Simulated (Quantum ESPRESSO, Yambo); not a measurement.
An input for Yambo 5.3.0 (KF (Carobbiite)):

```
HF_and_locXC
gw0
dyson
ppa
em1d
rim_cut
RandQpts= 1000000
RandGvec= 1 RL
EXXRLvcs= 72 Ry
VXCRLvcs= 288 Ry
Chimod= "HARTREE"
% BndsRnXp
 1 | 101 |
%
NGsBlkXp= 13 Ry
% LongDrXp
 1 | 1 | 1 |
%
% GbndRnge
 1 | 39 |
%
DysSolver= "n"
ExtendOut
PPAPntXp= 27.21138 eV
% QPkrange
 1 | 1 | 7 | 10 |
%
GTermKind= "BG"
GTermEn= 40.81708 eV
```

```sh
OMP_NUM_THREADS=1 mpirun -n 4 yambo -F gw5.in -J gw5,gw1_W -C gw5 > gw5.log
```

The stored states that it reads are on a 6×6×6 mesh. Symmetry: Fm-3m, No. 225, cubic system. Conventional cell: a = 5.344 Å, b = 5.344 Å, c = 5.344 Å, α = 90.00°, β = 90.00°, γ = 90.00°. K has 6 F at 2.67 Å nearest. Nearest to F lie 6 K at 2.67 Å. Farther neighbours and most contacts between anions are not listed.

Q: Estimate wall time and host memory on 4 MPI ranks of Arm Neoverse V1, shared host.

It took 25 s; on shared hardware allow 12 s to 49 s. Peak host memory was 1.5 GiB.

The screening grows as filled bands × empty bands × pairs of k points, times the square of the screening basis for the matrix.

[Paths, hosts, dates, memory and timing lines, banners, echoed tables and standing remarks are left out of the program output.]

[Logs are printed without paths, hosts, clocks, repeated set-up lines and the standing remarks that a program may print on its own settings, such as how far it seeks lower states.]

[Runs of the session that timed out or met a known fault of the program may be left out.]

[Hosts, paths, dates, database ids (printed as entryN), source tags and the programs' standing remarks are cut or masked in the printed files.]

[This study's Quantum ESPRESSO runs used version 7.5.]
